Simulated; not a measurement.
# Sb_Al (+2) in a 72-atom cell of AlN (P6_3mc), part 2 of 2

Aim: the structure, spin and electronic states of Sb_Al in AlN (P6_3mc) with charge +2. The model is a cell of 72 host atoms with 1 Al taken out and 1 Sb put in.

Plane-wave PAW DFT, r2SCAN; relaxation and single points of a defect supercell at fixed charge in a uniform background.

So far: The structure; Relaxing the atoms, r2SCAN.

## 3. Levels and charges at this geometry

Level of this step: plane-wave PAW DFT, r2SCAN; single point of a charged defect supercell on the structure relaxed with r2SCAN; PAW set soft_1.

The relaxed structure is kept and the sampling changed to a 2×2×2 shifted mesh. This run also reports how far each state near the gap is spread.

The sampling is now a 2×2×2 shifted mesh.

Input file qp2.point/input.yaml:

```yaml
crystal:
  checkpoint: "../qp2.relax.run"
  host: checkpoint
total_charge: 2
basis:
  ecutwfc: 500
  xc_grid: 2
hamiltonian:
  xc: r2scan
  pseudopotentials: { kind: paw, paw: { folder: soft_1 } }
kpoints:
  mp_grid: { grid: [2, 2, 2], shift: [0.5, 0.5, 0.5] }
scf:
  occupations: { method: fermi_dirac, width: 0.01 }
  max_iter: 100
output:
  forces: true
  eigenvalues: true
  charged_corrections:
    epsilon: [4.49, 4.49, 4.72]
    static_epsilon: [8.15, 8.15, 9.65]
    defect_position: [0.444444, 0.555556, 0.499602]
  eigenstates: { localisation: true }
  populations: true
  band_densities: [{ bands: [v1, v1] }, { bands: [c1, c1] }]
  write_density: true
  write_potential: true
  volumetric_format: npy
checkpoint:
  read: "../qp2.relax.run"
  write: "../qp2.point.run"
  compress: false
  write_wavefunctions: false
  write_every: 100000
```

The run is started by

```sh
> dft run input.yaml --threads 4 --pin off --max-ram 7536MiB --backend cpu --events-out ev --progress --plain --runs-dir out
```

Numbers of over 12 decimals in the logs are rounded to 6 here.

Output:

```text
[...]
crystal.checkpoint: the structure is that of <dir>, a `relax` run, at its step 5: its result, under r2scan at a charge of 2 e; 72 atoms read, 0 with a starting moment; crystal.structure_sha256 for this input is
[...]
Crystal: 72 atoms, lattice volume = 748.907 Å³
Basis set: ecut = 500 eV, 18913 PW (Γ), exchange–correlation on 144×144×150 points (8 copies of the dense FFT grid, shifted against one another)
Bands: 221, of which v1, the nominal top of the filled ones, is band 149 counted from 1 (148 counted from 0)
Symmetry: 1 space group operations
[...]
k-points: 4 of 8 (time reversal used)
[...]
Stability of the state it starts from, as read at its close in the unpolarized treatment: not read negative (Ritz values of 1 − χ₀K, real part plus size of imaginary part, from 0.98 to 1.4, by its mixing steps under no symmetry)
[...]
SCF iter   6: F=-39397.518739 eV  HF=-39397.518739 eV  |F-HF|=2.34e-8  |Δ(HF+E_count)|=   4.64e-7  Δρ=3.45e-6  dr2=6.53e-8  dr2_τ=7.08e-9  ethr=3.36e-11  ⟨swp⟩=10.5  Hψ=6365  notcnv=0
SCF 1 converged in 6 iterations: F = -39397.518739 eV  dr2 = 6.53e-8
[...]
SCF converged after 6 iterations
Free energy (F): -39397.518739 eV
[...]
Internal energy: -39397.518739 eV  (E = F + TS)
E sigma→0 (E₀):  -39397.518739 eV
Fermi energy:    9.021980 eV
[...]
--- Forces (eV/Å), atoms counted from 1 ---
  atom   1  Al     0.01763388    -0.01816420    -0.01546253
  atom   2  Al    -0.05206944     0.00041254    -0.03216457
  [... 6 atoms left out ...]
  atom   9  Al     0.02027420    -0.01772557    -0.02186343
  [... 1 atom left out ...]
  atom  11  N      0.07442459     0.08118975     0.00707530
  [... 1 atom left out ...]
  atom  13  Al     0.01849559    -0.02220477    -0.01880836
  [... 20 atoms left out ...]
  atom  34  Sb     0.00025301     0.00585372    -0.01778904
  atom  35  N      0.03146040    -0.02397359     0.01004805
  atom  36  N     -0.03857080     0.02560361     0.02321655
  atom  37  Al     0.03471823    -0.02268395    -0.03154283
  [... 2 atoms left out ...]
  atom  40  N     -0.03777440     0.02831380     0.01153871
  [... 2 atoms left out ...]
  atom  43  N     -0.03526356    -0.10860621     0.00939847
  [... 1 atom left out ...]
  atom  45  Al     0.02529014    -0.01376965    -0.01607195
  [... 27 atoms left out ...]
  max |Σ_I F_I| component: 4.64e-2 eV/Å
[...]
F Makov-Payne    = n/a  (the rows are of the electrons' constant alone; dft place-levels tells what screens the charge)
[...]
--- Band table (eV) ---
[...]
[... further k-points left out ...]
--- Löwdin populations: 72 sites ---
  site symbol       q [e]
     0     Al      1.8434
     1     Al      1.8580
  [... 6 atoms left out ...]
     8     Al      1.8543
  [... 1 atom left out ...]
    10      N      5.9848
  [... 1 atom left out ...]
    12     Al      1.8590
  [... 20 atoms left out ...]
    33     Sb     13.0163
    34      N      5.9863
    35      N      6.0625
    36     Al      1.8588
  [... 2 atoms left out ...]
    39      N      5.9888
  [... 2 atoms left out ...]
    42      N      5.9848
  [... 1 atom left out ...]
    44     Al      1.8591
  [... 27 atoms left out ...]
  spilling = 0.008079 (of n_electrons = 298.000000)
--- Band densities, each state counted as filled ---
  window                                       electrons  max residual (eV)  cut levels
  bands: [v1, v1]                               2.000000             1.6e-9           0
  bands: [c1, c1]                               2.000000             1.8e-4           0
```

Run time: 39 s. Hardware: 4 threads of Intel Xeon Platinum 8488C (Sapphire Rapids), shared host; peak memory 4.1 GiB; 2.6 min of CPU time.

In the SCF lines HF is the Harris–Foulkes energy and dr2 the Hartree energy of the density residual, in eV; the loop may stop once dr2 is under the threshold and the program's other checks hold. Hψ counts applications of the Hamiltonian.

Under r2SCAN at a 2×2×2 shifted mesh the largest force component on this structure is 0.11 eV/Å, so it isn't at rest in these settings.

From eigenstates.tsv, first k-point; energies on the run's zero. The participation number counts the atoms that a state is spread over, of 72; bands count from 0.

```
spin  band  energy (eV)  occupation  participation  largest share on  share
both   143        6.684        2.00           35.3               N55   0.06
both   144        6.694        2.00           34.0               N39   0.06
both   145        6.814        2.00           42.7                N4   0.04
both   146        6.888        2.00           35.6               N23   0.05
both   147        6.930        2.00           36.3               N52   0.05
both   148        7.026        2.00           38.8               N20   0.05
both   149       11.157        0.00            7.3              Sb34   0.26
both   150       12.534        0.00           15.1              Sb34   0.20
both   151       12.650        0.00           14.3              Sb34   0.21
both   152       12.973        0.00           18.8              Sb34   0.18
both   153       13.312        0.00           65.7               Al1   0.03
```

Under r2SCAN at the first k-point of a 2×2×2 shifted mesh, the highest filled state is spread over 39 of 72 atoms, and the lowest empty one, 4.13 eV above it, is spread over 7 of 72 atoms.

Valence electrons by atom (Löwdin), nearest atoms first, with the excess over far atoms of the same element, which can also hold differences between inequivalent host sites (the log counts sites from 0):

```
atom  distance from the centre (Å)  electrons  excess
Sb34                          0.02     13.016       -
 N35                          1.97      5.986  -0.072
 N40                          1.97      5.989  -0.070
 N11                          1.98      5.985  -0.074
 N43                          1.98      5.985  -0.074
 N36                          3.04      6.062   0.004
Al13                          3.15      1.859   0.013
Al37                          3.15      1.859   0.012
```

Smooth density of the highest filled band in the ac plane at fractional y = 0.556, through the centre, with atoms of Al and N and Sb within 0.45 Å of it.

Ten steps, logarithmic in the rise over the least value, from '0' (0.00 × 1e-2 Å⁻³) to '9' (4.44 × 1e-2 Å⁻³), each cell a mean:
```
21001343210001232210013443
10001333210001222110012333
21000233210001122100012343
10000012210000111000001233
12343100000110000123431011
25776310013442100246764201
35897310024654100258985211
25886310024553100247974200
25896310013442100257974100
14665310001211000246653100
11332100000000000023321111
21000011100110011000001333
20000121100110011100001333
10000121100000011100001232
21000011100000011000001333
10110001000000000001100222
13443200001221000134432001
35786420123543101357874211
36997410135664201358985311
25896310135664200257985200
36997410024553100258985200
24675310012331000146763100
12343111100110010023431122
21000233210001222110002343
```
Columns run along a (9.3 Å), rows up along c (10.0 Å). Atoms in or near the plane, at fractional coordinates: Al at (0.11, 0.50), N at (0.11, 0.19), Al at (0.11, 0.00), N at (0.11, 0.69), Sb at (0.44, 0.50), N at (0.44, 0.19), Al at (0.44, 0.00), N at (0.44, 0.70), Al at (0.79, 0.50), N at (0.78, 0.19), Al at (0.78, 0.00), N at (0.78, 0.69).

Smooth density of the lowest empty band in the ac plane at fractional y = 0.556, through the centre, with atoms of Al and N and Sb within 0.45 Å of it.

Ten even steps from '0' (-0.12 Å⁻³) to '9' (0.48 Å⁻³), each cell a mean:
```
22222222222222222222222222
22222222222222222222222222
22222222222222222222222222
22222222222222222222222222
22222222222222222222222222
22222222222332222222222222
22222222222332222222222222
22222222224973222222222222
22222222223542222222222222
22222222222222222222222222
22222222233223322222222222
22222222232003322222222222
22222222222112222222222222
22222222223443222222222222
22222222222332222222222222
22222222222222222222222222
22222222222222222222222222
22222222222222222222222222
22222222222222222222222222
22222222222222222222222222
22222222222222222222222222
22222222222222222222222222
22222222222222222222222222
22222222222222222222222222
```
Columns run along a (9.3 Å), rows up along c (10.0 Å). Atoms in or near the plane, at fractional coordinates: Al at (0.11, 0.50), N at (0.11, 0.19), Al at (0.11, 0.00), N at (0.11, 0.69), Sb at (0.44, 0.50), N at (0.44, 0.19), Al at (0.44, 0.00), N at (0.44, 0.70), Al at (0.79, 0.50), N at (0.78, 0.19), Al at (0.78, 0.00), N at (0.78, 0.69).

Electrostatic potential energy in the ac plane at fractional y = 0.556, through the centre, with atoms of Al and N and Sb within 0.45 Å of it. With pseudopotentials it is smooth inside the atoms' cores, unlike the true potential.

Ten even steps from '_' (-34 eV) to '@' (11 eV), each cell a mean:
```
##**%%@@####@@@@@@####@@%%**##@@@@%%**##@@%%**%%@@@@
@@##******%%@@@@@@%%******##@@@@@@@@%%******%%@@@@@@
@@@@%%%%@@@@@@@@@@@@@@%%%%@@@@@@@@@@@@%%%%%%@@@@@@@@
@@@@@@@@@@@@@@@@@@@@@@@@@@@@@@@@@@@@@@@@@@@@@@@@@@@@
@@@@@@@@@@@@%%%%%%@@@@@@@@@@@@%%%%%%@@@@@@@@@@%%%%%%
%%@@####%%%%####%%@@##++**%%%%####%%@@%%**%%@@%%####
%%**..__--%%%%##%%%%--____++%%%%##%%##::__::##%%####
@@++____::%%@@@@@@%%--____++@@@@@@@@##..__..##@@@@@@
@@%%==--**@@@@@@@@@@##==++%%@@@@@@@@@@++--++@@@@@@@@
@@%%####%%@@@@@@@@%%**==++##%%@@@@@@@@######%%@@@@@@
%%**####**%%@@@@%%++..____::**%%@@@@##**##****%%@@@@
####@@@@##**@@@@##--________==%%@@%%**%%@@@@**##@@@@
##**%%%%**##@@@@##--______..++%%@@%%**##@@%%**%%@@@@
%%##****##%%@@@@%%**::....==##@@@@@@%%******##@@@@@@
@@@@%%%%@@@@@@@@@@%%##**##%%@@@@@@@@@@@@%%%%@@@@@@@@
@@@@@@@@@@@@@@@@@@@@@@@@@@@@@@@@@@@@@@@@@@@@@@@@@@@@
@@@@@@@@@@@@%%%%%%@@@@@@@@@@@@%%%%@@@@@@@@@@@@%%%%%%
%%@@####%%@@####%%@@%%****%%%%####%%@@%%##%%@@%%####
%%++..__==%%%%##%%%%--__..++%%####%%##::__::##%%####
@@++____::%%@@%%@@%%--____++@@%%%%@@##..__..##@@@@@@
@@%%==--##@@@@@@@@@@##==++%%@@@@@@@@@@++--++@@@@@@@@
@@%%####%%@@@@@@@@@@%%####%%@@@@@@@@@@######@@@@@@@@
%%**####**##@@@@@@##**####**%%@@@@@@##**##**##@@@@@@
####@@@@##**@@@@@@**##@@@@**##@@@@%%**%%@@@@**%%@@@@
```
Columns run along a (9.3 Å; values clipped at the 3rd and 97th percentile), rows up along c (10.0 Å). Atoms in or near the plane, at fractional coordinates: Al at (0.11, 0.50), N at (0.11, 0.19), Al at (0.11, 0.00), N at (0.11, 0.69), Sb at (0.44, 0.50), N at (0.44, 0.19), Al at (0.44, 0.00), N at (0.44, 0.70), Al at (0.79, 0.50), N at (0.78, 0.19), Al at (0.78, 0.00), N at (0.78, 0.69).

From the caveats of place-levels on the r2SCAN run of this state at a 2×2×2 shifted mesh, each cut to its opening words:

- charge +2: it parts from the run that its charge is read beside by 2 carriers, of which the mean alone is read, by its potential at epsilon [4.49, 4.49, 4.72], taken for [...]
- charge +2: its alignment with the host at atomic sites is doubtful: the mean over the far sites moves by -0.0512 eV from their farther parts to their nearer, more than [...]
- charge +2: its displacements don't fall off away from the defect: farther atoms stand 0.014 Å off the host's places

## 4. Summary of results

| Item | Value |
| --- | --- |
| charge | +2 |
| total moment | none, the run has no spin polarisation |
| energy gained in the first finished relaxation of this state as set up | 2.86 eV, from the randomly displaced start |
| largest displacement from the ideal sites | 0.10 Å |
| neighbours of Sb34 | N 1.97, N 1.97, N 1.97, N 1.99, N 3.02, Al 3.15, Al 3.15, Al 3.15, Al 3.16, Al 3.16, Al 3.17, Al 3.17, Al 3.17, Al 3.17 Å |
| correction by place-levels, image charge and alignment (r2SCAN) | 1.67 eV |
| move of Sb34 off its site | 0.02 Å |
| highest filled state at the first k-point | spread over 39 of 72 atoms |
| lowest empty state at the first k-point | 4.13 eV above it, spread over 7 of 72 atoms |

In words: At charge +2 the cell relaxes by 2.86 eV from its start (a figure that depends in part on that start) in its first finished relaxation; after the last one (r2SCAN) atoms stand up to 0.10 Å from the ideal sites; at the first k-point the highest filled state is spread over 39 of 72 atoms and the lowest empty one lies 4.13 eV above it. place-levels (r2SCAN) holds charge +2 at 0 μB, and puts (+2/+1) at 2.58 eV (no change of the lowest state) above the valence top, with a gap of 4.88 eV. The energy fell by 2.860 eV from the randomly displaced start; against the sites as typed, Al41 ends farthest off, by 0.10 Å, once the mean shift is taken out. Against a neutral run at the same places, place-levels reads the difference in charge as narrow (1.32 Å where it is widest against the cell, wide from 1.40 Å); the carrier so read can be that of either run. Keep in mind: r2SCAN makes the gap too small and tends to spread out bound carriers; spin–orbit coupling, which can matter with heavy atoms, is left out; force components of up to 0.11 eV/Å remain in a run at the final settings.

[Logs are printed without paths, hosts, clocks, repeated set-up lines and the standing remarks that a program may print on its own settings, such as how far it seeks lower states.]

[Hosts, paths, dates, database ids (printed as entryN), source tags and the programs' standing remarks are cut or masked in the printed files.]

[A defect's name tells the site on which it was built; relaxed atoms can leave that site.]

[For some hosts the program warned that the k-mesh of the response run may be too coarse for force constants and the static dielectric constant; such warnings are not shown here.]
